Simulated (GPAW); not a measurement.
The Pd L₃ edge of atom 1 in Pd (Palladium, Fm-3m), with 12 Pd at 2.75 Å (cuboctahedral, site symmetry m-3m), was computed in 2 ways: excited-electron core hole (neutral cell) and no core hole. Program and functional: GPAW, LDA, Gaussian full width 2.25 eV up to 4 eV, rising linearly to 3.5 eV at 25 eV; cells of 1 and 16 atoms (the run without a hole in the smaller).

Each run is counted from its own lowest empty level or Fermi level and scaled to a mean of 1 over its first 20 eV.

| E (eV) | run 1 | run 2 |
| --- | --- | --- |
| -2.0 | 0.15 | 0.04 |
| -1.4 | 0.49 | 0.14 |
| -0.8 | 1.10 | 0.33 |
| -0.2 | 1.73 | 0.56 |
| 0.4 | 1.99 | 0.74 |
| 1.0 | 1.80 | 0.80 |
| 1.6 | 1.45 | 0.80 |
| 2.2 | 1.17 | 0.79 |
| 2.8 | 1.01 | 0.77 |
| 3.4 | 0.93 | 0.75 |
| 4.0 | 0.84 | 0.73 |
| 4.6 | 0.74 | 0.69 |
| 5.2 | 0.67 | 0.67 |
| 5.8 | 0.64 | 0.69 |
| 6.4 | 0.68 | 0.76 |
| 7.0 | 0.76 | 0.86 |
| 7.6 | 0.84 | 0.93 |
| 8.2 | 0.87 | 0.94 |
| 8.8 | 0.85 | 0.93 |
| 9.4 | 0.83 | 0.96 |
| 10.0 | 0.87 | 1.05 |
| 10.6 | 0.95 | 1.16 |
| 11.2 | 1.03 | 1.26 |
| 11.8 | 1.09 | 1.32 |
| 12.4 | 1.11 | 1.34 |
| 13.0 | 1.12 | 1.33 |
| 13.6 | 1.12 | 1.33 |
| 14.2 | 1.12 | 1.33 |
| 14.8 | 1.12 | 1.32 |
| 15.4 | 1.11 | 1.30 |
| 16.0 | 1.08 | 1.25 |
| 16.6 | 1.03 | 1.19 |
| 17.2 | 0.96 | 1.11 |
| 17.8 | 0.87 | 1.02 |
| 18.4 | 0.80 | 0.95 |
| 19.0 | 0.76 | 0.93 |
| 19.6 | 0.79 | 0.98 |
| 20.2 | 0.86 | 1.08 |
| 20.8 | 0.94 | 1.17 |
| 21.4 | 0.98 | 1.20 |
| 22.0 | 0.96 | 1.15 |
| 22.6 | 0.88 | 1.04 |
| 23.2 | 0.78 | 0.92 |
| 23.8 | 0.69 | 0.84 |
| 24.4 | 0.65 | 0.83 |
| 25.0 | 0.70 | 0.90 |
| 25.6 | 0.80 | 1.05 |
| 26.2 | 0.95 | 1.23 |
| 26.8 | 1.09 | 1.39 |
| 27.4 | 1.20 | 1.51 |
| 28.0 | 1.27 | 1.55 |
| 28.6 | 1.28 | 1.53 |
| 29.2 | 1.25 | 1.45 |
| 29.8 | 1.17 | 1.34 |
| 30.4 | 1.06 | 1.20 |
| 31.0 | 0.94 | 1.07 |
| 31.6 | 0.83 | 0.96 |

Question: Which run is which?

Run 1: no core hole (area from −2 to 6 eV 8.7, main maxima 0.4 eV (1.99), 14.4 eV (1.12), 21.6 eV (0.98) and 28.4 eV (1.28)). Run 2: excited-electron core hole (neutral cell) (area from −2 to 6 eV 5.0, main maxima 1.4 eV (0.80), 12.4 eV (1.34), 21.4 eV (1.20) and 28.0 eV (1.55)). With each curve scaled to its own mean, the area from −2 to 6 eV with the hole is 5.0 against 8.7, and the centre of weight from −1 to 20 eV moves by +1.9 eV (first and strongest maxima below 20 eV: 0.4 eV (1.99) and 14.4 eV (1.12) without the hole, 1.4 eV (0.80) and 12.4 eV (1.34) with it): the near-edge weight falls against the higher-lying part.

Wall times of the underlying runs (GPAW, LDA, Pd, cutoff 430 eV), all on 4 MPI ranks of Arm Neoverse N1, shared host:

| run | atoms | k-mesh | spectrum's k-mesh | empty bands | core hole | wall time |
| --- | --- | --- | --- | --- | --- | --- |
| SCF | 1 | 11×11×11 | – | – | – | 10 s |
| core-level spectrum | 1 | 15×15×15 | 11×11×11 | 17 | – | 15 s |
| core-level spectrum | 16 | 5×5×5 | 5×5×5 | 223 | XCH | 11 min |

[Hosts, paths, dates, database ids (printed as entryN), source tags and the programs' standing remarks are cut or masked in the printed files.]

[Lists of maxima count a maximum above −3 eV only where it reaches 4 % of the highest in the window and stands out from its surroundings by 2 % of it (1.5 % where it reaches 55 %); shoulders and weaker maxima are passed over, and of the rest the first, up to two pre-edge ones and the few strongest are named.]
